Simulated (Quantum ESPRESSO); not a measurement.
Records of electronic-structure calculations.

```json
{"subject": "Ruthenium (P6_3/mmc): from the cell to the phonon bands", "lattice_ang": [[2.7189, 0.0, 0.0], [-1.3595, 2.3546, 0.0], [0.0, 0.0, 4.2922]], "atoms": [["Ru", 0.3333, 0.6667, 0.25], ["Ru", 0.6667, 0.3333, 0.75]], "method": "DFT PBE, scalar-relativistic, plane waves, GBRV ultrasoft pseudopotentials", "program": "Quantum ESPRESSO 7.5", "settings_of_one_run": "cutoff 40 Ry, 15×15×8 k-mesh, Marzari-Vanderbilt occupations, smearing width 0.02 Ry, response threshold 1.00e-18, electron phonon on, 3×3×2 q-mesh", "notes": "These are harmonic frequencies at zero temperature: anharmonic shifts and linewidths and thermal expansion are left out. In a metal the frequencies hang on the k mesh and the smearing, most of all near Kohn anomalies. The q mesh stands for a supercell only 8.2 Å across, so branches between the solved wavevectors are rough.", "results": {"space_group_after_relaxation": "P6_3/mmc", "volume_per_atom": "13.7 Å³", "highest_optical_zone_centre_mode_no_lo_to_term": "258.1 cm⁻¹", "lowest_optical_zone_centre_mode": "192.3 cm⁻¹", "q_mesh": "3×3×2", "lowest_mode_on_the_q_mesh_acoustic_ones_at_the_zone_centre_apart": "135.7 cm⁻¹", "zero_point_energy_per_atom": "36.0 meV", "heat_capacity_at_300_k": "23.2 J/(mol atoms K)", "vibrational_entropy_at_300_k": "28.4 J/(mol atoms K)", "imaginary_modes_on_the_q_mesh": "none"}}
```

Wall times in the study that this comes from, which may hold more runs than are used here (PBE, Ru, 2 atoms), on shared hosts:

| program | run | k-mesh | cutoff | q-mesh | hardware | runs | wall time |
| --- | --- | --- | --- | --- | --- | --- | --- |
| Quantum ESPRESSO's pw.x | SCF | 9×9×4 | 40 Ry | – | 8 MPI ranks of Arm Neoverse V1 | 1 | 2.1 s |
| Quantum ESPRESSO's pw.x | cell relaxation | 15×15×8 | 48 Ry | – | 8 MPI ranks of Arm Neoverse V1 | 1 | 32 s |
| Quantum ESPRESSO's pw.x | SCF | 15×15×8 | 40 Ry | – | 8 MPI ranks of Arm Neoverse V1 | 4 | 6.4 to 21 s each |
| Quantum ESPRESSO's pw.x | SCF | 30×30×16 | 40 Ry | – | 8 MPI ranks of Arm Neoverse V1 | 1 | 28 s |
| Quantum ESPRESSO's ph.x | phonons by linear response | 15×15×8 | 40 Ry | 3×3×2 | 8 MPI ranks of Arm Neoverse V1 | 1 | 36 min |
| Quantum ESPRESSO's q2r.x | real-space force constants | 15×15×8 | 40 Ry | 3×3×2 | 1 thread of Arm Neoverse V1 | 1 | 0.47 s |
| Quantum ESPRESSO's matdyn.x | phonon dispersion | 15×15×8 | 40 Ry | 3×3×2 | 1 thread of Arm Neoverse V1 | 1 | 0.46 s |
| Quantum ESPRESSO's matdyn.x | phonon density of states, Eliashberg function | 15×15×8 | 40 Ry | 3×3×2 | 1 thread of Arm Neoverse V1 | 1 | 44 s |
| Quantum ESPRESSO's dynmat.x | zone-centre modes, IR and Raman | 15×15×8 | 40 Ry | – | 1 thread of Arm Neoverse V1 | 1 | 0.45 s |

Each time is that of one step. Some steps read the files of earlier runs, which need not all be listed here.

[Host names and launcher messages were left out of these logs when they were recorded.]

[Logs are printed without paths, hosts, clocks, repeated set-up lines and the standing remarks that a program may print on its own settings, such as how far it seeks lower states.]

[Hosts, paths, dates, database ids (printed as entryN), source tags and the programs' standing remarks are cut or masked in the printed files.]
